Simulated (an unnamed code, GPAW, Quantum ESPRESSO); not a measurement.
# Angle-resolved view of the (001) face of LiPb (6-atom slab), part 4 of 8

Wanted: the bands by layer, the work function or ionisation potential, and valence spectra of the (001) face of LiPb (6-atom slab).

unnamed code, Quantum ESPRESSO 7.5 and GPAW 26.7.0; DFT, PBEsol, plane-wave PAW, default files, scalar-relativistic (the session's first sound run).

So far, work function, upper face (eV): step 2 (relaxation, PBEsol) 3.96; step 3 (bands by layer, PBEsol) 4.04; step 4 (with spin–orbit coupling, PBEsol spin-orbit) 4.06.

**5. Quantum ESPRESSO: self-consistent run**

This step: DFT, PBEsol, plane waves, ultrasoft GBRV pseudopotentials, scalar-relativistic (Quantum ESPRESSO 7.5).

The main run's cell is run in Quantum ESPRESSO, with other potentials, to see which digits hang on the program.

scf.in

```
&control
  calculation = 'scf'
  prefix = 'pes'
  outdir = './tmp'
  pseudo_dir = './pp'
  tprnfor = .true.
  tefield = .true.
  dipfield = .true.
/
&system
  ibrav = 0
  nat = 6
  ntyp = 2
  ecutwfc = 40.0
  ecutrho = 200.0
  occupations = 'smearing'
  nbnd = 36
  smearing = 'fd'
  degauss = 0.00367
  edir = 3
  emaxpos = 0.98
  eopreg = 0.04
  eamp = 0.0
/
&electrons
  conv_thr = 3.6e-08
  mixing_beta = 0.3
  electron_maxstep = 120
  mixing_mode = 'local-TF'
/
ATOMIC_SPECIES
Pb 207.2000 pb_pbesol_v1.uspp.F.UPF
Li 6.9400 li_pbesol_v1.4.uspp.F.UPF
CELL_PARAMETERS angstrom
 3.541842756 0.000000000 0.000000000
 0.000000000 3.541842756 0.000000000
 0.000000000 0.000000000 24.854606891
ATOMIC_POSITIONS crystal
Pb 1.000000000 1.000000000 0.667337548
Li 0.500000000 0.500000000 0.598823631
Pb 1.000000000 1.000000000 0.534313587
Li 0.500000000 0.500000000 0.463817667
Pb 1.000000000 1.000000000 0.393123151
Li 0.500000000 0.500000000 0.321871918
K_POINTS automatic
10 10 1 0 0 0
```

Launch:

```sh
> OMP_NUM_THREADS=1 mpirun -n 4 pw.x -nk 4 -in scf.in > scf.out
```

The program printed:

```text
Program PWSCF v.7.5 starts

     This program is part of the open-source Quantum ESPRESSO suite
     for quantum simulation of materials; please cite
         "P. Giannozzi et al., J. Phys.:Condens. Matter 21 395502 (2009);
         "P. Giannozzi et al., J. Phys.:Condens. Matter 29 465901 (2017);
         "P. Giannozzi et al., J. Chem. Phys. 152 154105 (2020);
          URL
     in publications or presentations arising from this work. More details at

     Parallel version (MPI & OpenMP), running on       4 processor cores
     Number of MPI processes:                 4
     Threads/MPI process:                     1

     MPI processes distributed on     1 nodes
     25102 MiB available memory on the printing compute node when the environment starts

     Current dimensions of program PWSCF are:
     Max number of different atomic species (ntypx) = 10
     Max number of k-points (npk) =  40000
     Max angular momentum in pseudopotentials (lmaxx) =  4
     Presently no symmetry can be used with electric field

     K-points division:     npool     =       4
     Subspace diagonalization in iterative solution of the eigenvalue problem:
     a serial algorithm will be used

     G-vector sticks info
     --------------------
     sticks:   dense  smooth     PW     G-vecs:    dense   smooth      PW
     Sum         717     577    177               100391    71973   12209

     Using Slab Decomposition

     bravais-lattice index     =            0
     lattice parameter (alat)  =       6.6931  a.u.
     unit-cell volume          =    2104.0791 (a.u.)^3
     number of atoms/cell      =            6
     number of atomic types    =            2
     number of electrons       =        51.00
     number of Kohn-Sham states=           36
     kinetic-energy cutoff     =      40.0000  Ry
     charge density cutoff     =     200.0000  Ry
     scf convergence threshold =      3.6E-08
     mixing beta               =       0.3000
     number of iterations used =            8  local-TF  mixing
     Exchange-correlation= SLA  PW   PSX  PSC
                           (   1   4  10   8   0   0   0)

     celldm(1)=   6.693113  celldm(2)=   0.000000  celldm(3)=   0.000000
     celldm(4)=   0.000000  celldm(5)=   0.000000  celldm(6)=   0.000000

     crystal axes: (cart. coord. in units of alat)
               a(1) = (   1.000000   0.000000   0.000000 )
               a(2) = (   0.000000   1.000000   0.000000 )
               a(3) = (   0.000000   0.000000   7.017422 )

     reciprocal axes: (cart. coord. in units 2 pi/alat)
               b(1) = (  1.000000  0.000000  0.000000 )
               b(2) = (  0.000000  1.000000  0.000000 )
               b(3) = (  0.000000  0.000000  0.142502 )

     PseudoPot. # 1 for Pb read from file:
     ./pp/pb_pbesol_v1.uspp.F.UPF
     Pseudo is Ultrasoft + core correction, Zval = 14.0
     Generated by new atomic code, or converted to UPF format
     Using radial grid of  899 points,  6 beta functions with:
                l(1) =   0
                l(2) =   0
                l(3) =   1
                l(4) =   1
                l(5) =   2
                l(6) =   2
     Q(r) pseudized with  6 coefficients,  rinner =    1.000   1.000   1.000
                                                       1.000   1.000

     PseudoPot. # 2 for Li read from file:
     ./pp/li_pbesol_v1.4.uspp.F.UPF
     Pseudo is Ultrasoft, Zval =  3.0
     Generated by new atomic code, or converted to UPF format
     Using radial grid of  751 points,  5 beta functions with:
                l(1) =   0
                l(2) =   0
                l(3) =   0
                l(4) =   1
                l(5) =   1
     Q(r) pseudized with 10 coefficients,  rinner =    1.150   1.150   1.150

     atomic species   valence    mass     pseudopotential
     Pb               14.00   207.20000     Pb( 1.00)
     Li                3.00     6.94000     Li( 1.00)

     No symmetry found

   Cartesian axes

     site n.     atom                  positions (alat units)
         1        Pb     tau(   1) = (   1.0000000   1.0000000   4.6829895  )
         2        Li     tau(   2) = (   0.5000000   0.5000000   4.2021984  )
         3        Pb     tau(   3) = (   1.0000000   1.0000000   3.7495042  )
         4        Li     tau(   4) = (   0.5000000   0.5000000   3.2548045  )
         5        Pb     tau(   5) = (   1.0000000   1.0000000   2.7587112  )
         6        Li     tau(   6) = (   0.5000000   0.5000000   2.2587112  )

     number of k points=    52  Fermi-Dirac smearing, width (Ry)=  0.0037
                       cart. coord. in units 2pi/alat
        k(    1) = (   0.0000000   0.0000000   0.0000000), wk =   0.0200000
        k(    2) = (   0.0000000   0.1000000   0.0000000), wk =   0.0400000
        k(    3) = (   0.0000000   0.2000000   0.0000000), wk =   0.0400000
        k(    4) = (   0.0000000   0.3000000   0.0000000), wk =   0.0400000
        k(    5) = (   0.0000000   0.4000000   0.0000000), wk =   0.0400000
        k(    6) = (   0.0000000  -0.5000000   0.0000000), wk =   0.0200000
        k(    7) = (   0.1000000   0.0000000   0.0000000), wk =   0.0400000
        k(    8) = (   0.1000000   0.1000000   0.0000000), wk =   0.0400000
        k(    9) = (   0.1000000   0.2000000   0.0000000), wk =   0.0400000
        k(   10) = (   0.1000000   0.3000000   0.0000000), wk =   0.0400000
        k(   11) = (   0.1000000   0.4000000   0.0000000), wk =   0.0400000
        k(   12) = (   0.1000000  -0.5000000   0.0000000), wk =   0.0400000
        k(   13) = (   0.1000000  -0.4000000   0.0000000), wk =   0.0400000
        k(   14) = (   0.1000000  -0.3000000   0.0000000), wk =   0.0400000
        k(   15) = (   0.1000000  -0.2000000   0.0000000), wk =   0.0400000
        k(   16) = (   0.1000000  -0.1000000   0.0000000), wk =   0.0400000
[...]
k(   45) = (   0.4000000  -0.2000000   0.0000000), wk =   0.0400000
        k(   46) = (   0.4000000  -0.1000000   0.0000000), wk =   0.0400000
        k(   47) = (  -0.5000000   0.0000000   0.0000000), wk =   0.0200000
        k(   48) = (  -0.5000000   0.1000000   0.0000000), wk =   0.0400000
        k(   49) = (  -0.5000000   0.2000000   0.0000000), wk =   0.0400000
        k(   50) = (  -0.5000000   0.3000000   0.0000000), wk =   0.0400000
        k(   51) = (  -0.5000000   0.4000000   0.0000000), wk =   0.0400000
        k(   52) = (  -0.5000000  -0.5000000   0.0000000), wk =   0.0200000

     Dense  grid:   100391 G-vectors     FFT dimensions: (  32,  32, 216)

[...]
-14.8477 -14.8446  -8.3118  -7.6753  -6.8690  -1.2566   0.3844   1.2526
     1.9093   2.2430   2.8292   3.6189   4.6525   4.7410   5.5046   5.6736
     6.4394   6.7019   6.7220   7.3016

          k = 0.0000 0.3000 0.0000 (  8992 PWs)   bands (ev):

   -45.1153 -44.3122 -44.0804 -15.1023 -15.0407 -15.0011 -14.9982 -14.9562
   -14.9513 -14.9307 -14.9249 -14.9067 -14.9013 -14.8975 -14.8922 -14.8663
   -14.8470 -14.8000  -7.8806  -7.2312  -6.4096  -0.8853  -0.4113   0.1971
     0.8344   1.0652   2.7719   4.1319   5.2726   5.2747   5.5179   6.1018
     6.2146   6.6099   7.0577   7.2392

          k = 0.0000 0.4000 0.0000 (  8990 PWs)   bands (ev):

[...]
6.6107   6.7921   7.2191   7.8046

          k = 0.0000-0.5000 0.0000 (  8974 PWs)   bands (ev):

[...]
7.0562   7.1485   7.1841   7.8820

          k = 0.1000 0.0000 0.0000 (  9013 PWs)   bands (ev):

[...]
6.1253   6.3386   6.9910   7.7549

          k = 0.1000 0.1000 0.0000 (  9003 PWs)   bands (ev):

[...]
5.4630   6.2558   7.1195   7.9862

          k = 0.1000 0.2000 0.0000 (  9016 PWs)   bands (ev):

[...]
5.8034   6.5843   6.8054   7.4382

          k = 0.1000 0.3000 0.0000 (  8978 PWs)   bands (ev):

[...]
6.0260   6.3497   6.9071   7.1872

          k = 0.1000 0.4000 0.0000 (  8968 PWs)   bands (ev):

[...]
6.3148   6.5412   6.8167   7.3097

          k = 0.1000-0.5000 0.0000 (  8968 PWs)   bands (ev):

[...]
6.2434   6.8396   7.1354   7.3272

          k = 0.1000-0.4000 0.0000 (  8968 PWs)   bands (ev):

[...]
6.3148   6.5412   6.8167   7.3097

          k = 0.1000-0.3000 0.0000 (  8978 PWs)   bands (ev):

[...]
6.0260   6.3496   6.9071   7.1872

          k = 0.1000-0.2000 0.0000 (  9016 PWs)   bands (ev):

[...]
5.8034   6.5843   6.8055   7.4382

          k = 0.1000-0.1000 0.0000 (  9003 PWs)   bands (ev):

[...]
5.4630   6.2558   7.1196   7.9862

          k = 0.2000 0.0000 0.0000 (  9021 PWs)   bands (ev):

[...]
k = 0.2000 0.1000 0.0000 (  9016 PWs)   bands (ev):

[...]
k = 0.2000 0.2000 0.0000 (  8975 PWs)   bands (ev):

[...]
k = 0.2000 0.3000 0.0000 (  8955 PWs)   bands (ev):

[...]
k = 0.2000 0.4000 0.0000 (  8967 PWs)   bands (ev):

[...]
k = 0.2000-0.5000 0.0000 (  8982 PWs)   bands (ev):

[...]
k = 0.2000-0.4000 0.0000 (  8967 PWs)   bands (ev):

[...]
k = 0.2000-0.3000 0.0000 (  8955 PWs)   bands (ev):

[...]
k = 0.2000-0.2000 0.0000 (  8975 PWs)   bands (ev):

[...]
k = 0.2000-0.1000 0.0000 (  9016 PWs)   bands (ev):

[...]
k = 0.3000 0.0000 0.0000 (  8992 PWs)   bands (ev):

[...]
k = 0.3000 0.1000 0.0000 (  8978 PWs)   bands (ev):

[...]
k = 0.3000 0.2000 0.0000 (  8955 PWs)   bands (ev):

[...]
k = 0.3000 0.3000 0.0000 (  8982 PWs)   bands (ev):

[...]
k = 0.3000 0.4000 0.0000 (  8984 PWs)   bands (ev):

[...]
k = 0.3000-0.5000 0.0000 (  9010 PWs)   bands (ev):

[...]
k = 0.3000-0.4000 0.0000 (  8984 PWs)   bands (ev):

[...]
k = 0.3000-0.3000 0.0000 (  8982 PWs)   bands (ev):

[...]
k = 0.3000-0.2000 0.0000 (  8955 PWs)   bands (ev):

[...]
k = 0.3000-0.1000 0.0000 (  8978 PWs)   bands (ev):

[...]
k = 0.4000 0.0000 0.0000 (  8990 PWs)   bands (ev):

[...]
k = 0.4000 0.1000 0.0000 (  8968 PWs)   bands (ev):

[...]
k = 0.4000 0.2000 0.0000 (  8967 PWs)   bands (ev):

[...]
k = 0.4000 0.3000 0.0000 (  8984 PWs)   bands (ev):

[...]
k = 0.4000 0.4000 0.0000 (  9016 PWs)   bands (ev):

[...]
k = 0.4000-0.5000 0.0000 (  9030 PWs)   bands (ev):

[...]
k = 0.4000-0.4000 0.0000 (  9016 PWs)   bands (ev):

[...]
k = 0.4000-0.3000 0.0000 (  8984 PWs)   bands (ev):

[...]
k = 0.4000-0.2000 0.0000 (  8967 PWs)   bands (ev):

[...]
6.0573   6.5949   6.8712   7.1415

          k = 0.4000-0.1000 0.0000 (  8968 PWs)   bands (ev):

[...]
6.3148   6.5412   6.8167   7.3096

          k =-0.5000 0.0000 0.0000 (  8974 PWs)   bands (ev):

[...]
7.0564   7.1483   7.1840   7.8819

          k =-0.5000 0.1000 0.0000 (  8968 PWs)   bands (ev):

[...]
6.2434   6.8396   7.1355   7.3270

          k =-0.5000 0.2000 0.0000 (  8982 PWs)   bands (ev):

[...]
6.1346   6.2592   6.6936   7.2178

          k =-0.5000 0.3000 0.0000 (  9010 PWs)   bands (ev):

[...]
5.2479   5.9922   6.4997   6.6444

          k =-0.5000 0.4000 0.0000 (  9030 PWs)   bands (ev):

   -45.1140 -44.3107 -44.0789 -15.0422 -15.0267 -15.0249 -15.0167 -15.0075
   -14.9764 -14.9747 -14.9673 -14.9185 -14.9107 -14.8652 -14.7701 -14.7516
   -14.7379 -14.7248  -5.8128  -5.1617  -4.3611  -1.0436  -0.3457  -0.2746
     0.4567   0.7796   1.3667   1.6776   3.3969   4.3062   4.3487   4.5975
     5.1716   5.5174   6.0261   6.0964

          k =-0.5000-0.5000 0.0000 (  9060 PWs)   bands (ev):

   -45.1139 -44.3106 -44.0787 -15.0517 -15.0344 -15.0259 -15.0259 -15.0024
   -14.9836 -14.9754 -14.9754 -14.9175 -14.9175 -14.8587 -14.7514 -14.7321
   -14.7290 -14.7108  -5.5564  -4.9144  -4.1300  -0.8894  -0.8894  -0.0702
    -0.0702   1.0744   1.0744   1.8036   3.8519   3.9795   4.1187   4.5685
     4.5685   5.0881   6.3505   6.3506

     the Fermi energy is     1.6593 ev

!    total energy              =    -534.83227769 Ry
     estimated scf accuracy    <       0.00000001 Ry
     smearing contrib. (-TS)   =      -0.00151796 Ry
     internal energy E=F+TS    =    -534.83075972 Ry

     The total energy is F=E-TS. E is the sum of the following terms:
     one-electron contribution =   -2173.35176577 Ry
     hartree contribution      =    1101.19594859 Ry
     xc contribution           =    -199.05245088 Ry
     ewald contribution        =     736.37728004 Ry
     electric field correction =       0.00022830 Ry

     convergence has been achieved in  39 iterations

     negative rho (up, down):  5.084E-02 0.000E+00

     Forces acting on atoms (cartesian axes, Ry/au):

     atom    1 type  1   force =     0.00000010   -0.00000076    0.00263187
     atom    2 type  2   force =     0.00000055    0.00000012    0.00104188
     atom    3 type  1   force =    -0.00000053   -0.00000039   -0.00475577
     atom    4 type  2   force =     0.00000053    0.00000085    0.00188368
     atom    5 type  1   force =    -0.00000080    0.00000035   -0.01177036
     atom    6 type  2   force =     0.00000015   -0.00000015    0.01096870

     Total force =     0.017118     Total SCF correction =     0.000299

     XML data file, charge density, pseudopotentials, collected wavefunctions

     Called by init_run:

     Called by electrons:

     Called by c_bands:

     Called by *egterg:

     Called by h_psi:

     General routines

     Parallel routines

=------------------------------------------------------------------------------=
   JOB DONE.
=------------------------------------------------------------------------------=
[key lines of the parts left out:]
Dipole field         -0.0012 Ry au,
```

This step gave:

- free energy: -7276.7638 eV
- Fermi energy: 1.659 eV

**6. Quantum ESPRESSO: planar potential**

pp.x writes the bare plus Hartree potential and average.x takes its planar mean, whose flat part in the vacuum is the vacuum level.

pp.in

```
&inputpp
  prefix = 'pes'
  outdir = './tmp'
  filplot = 'v.dat'
  plot_num = 11
/
```

average.in

```
1
v.dat
1.0
400
3
3.779
```

Launch:

```sh
> OMP_NUM_THREADS=1 pp.x -in pp.in > pp.out
> OMP_NUM_THREADS=1 average.x < average.in > average.out
```

The program printed:

```text
[banner, memory and clock lines left out]
Program POST-PROC v.7.5 starts

          URL

     ./tmp/pes.save/

     IMPORTANT: XC functional enforced from input :
     Exchange-correlation= PBESOL
                           (   1   4  10   8   0   0   0)
     Any further DFT definition will be discarded
     Please, verify this is what you really want

     G-vector sticks info

     Check: negative core charge=   -0.000006

     negative rho (up, down):  5.084E-02 0.000E+00

     Adding external electric field

     Computed dipole along edir(3) :
        Dipole               -0.1955 Ry au,         -0.4969 Debye
        Dipole field         -0.0012 Ry au,

        Potential amp.        0.1053 Ry
        Total length         45.0897 bohr

     Calling punch_plot, plot_num =  11

     Adding external electric field

     Computed dipole along edir(3) :
        Dipole               -0.1955 Ry au,         -0.4969 Debye
        Dipole field         -0.0012 Ry au,

        Potential amp.        0.1053 Ry
        Total length         45.0897 bohr

     Writing data to file  v.dat
     Message from routine chdens:
     namelist plot not found or invalid, exiting
```

This step gave:

| Item | Value |
| --- | --- |
| work function, upper face | 4.04 eV |
| work function, lower face | 2.547 eV |

From the Fermi level. The planar mean, electrostatic potential by z:

z (Å), planar mean, electrostatic potential (eV) and a bar from the least value:
```
        0        3.3 #############################
        1        2.5 ###########################
        2        2.5 ###########################
        3        2.5 ###########################
        4        2.5 ###########################
        5        2.5 ###########################
        6        2.4 ###########################
        7        1.4 #########################
        8       -1.1 ####################
        9       -3.8 ###############
       10      -11.8 
       11       -0.6 #####################
       12       -0.6 #####################
       13      -11.2 #
       14       -4.9 #############
       15       -1.0 ####################
       16       -6.8 #########
       17       -8.9 #####
       18        2.9 ############################
       19        3.9 ##############################
       20        4.0 ##############################
       21        4.0 ##############################
       22        4.0 ##############################
       23        4.0 ##############################
       24        4.0 ##############################
```

(Part 4 of 8 ends here.)

[Logs are printed without paths, hosts, clocks, repeated set-up lines and the standing remarks that a program may print on its own settings, such as how far it seeks lower states.]

[Hosts, paths, dates, database ids (printed as entryN), source tags and the programs' standing remarks are cut or masked in the printed files.]

[Maps of the electrostatic potential energy from the unnamed code leave out the sawtooth potential of an applied field or a dipole correction, so their vacuum need not be flat; work functions include it.]
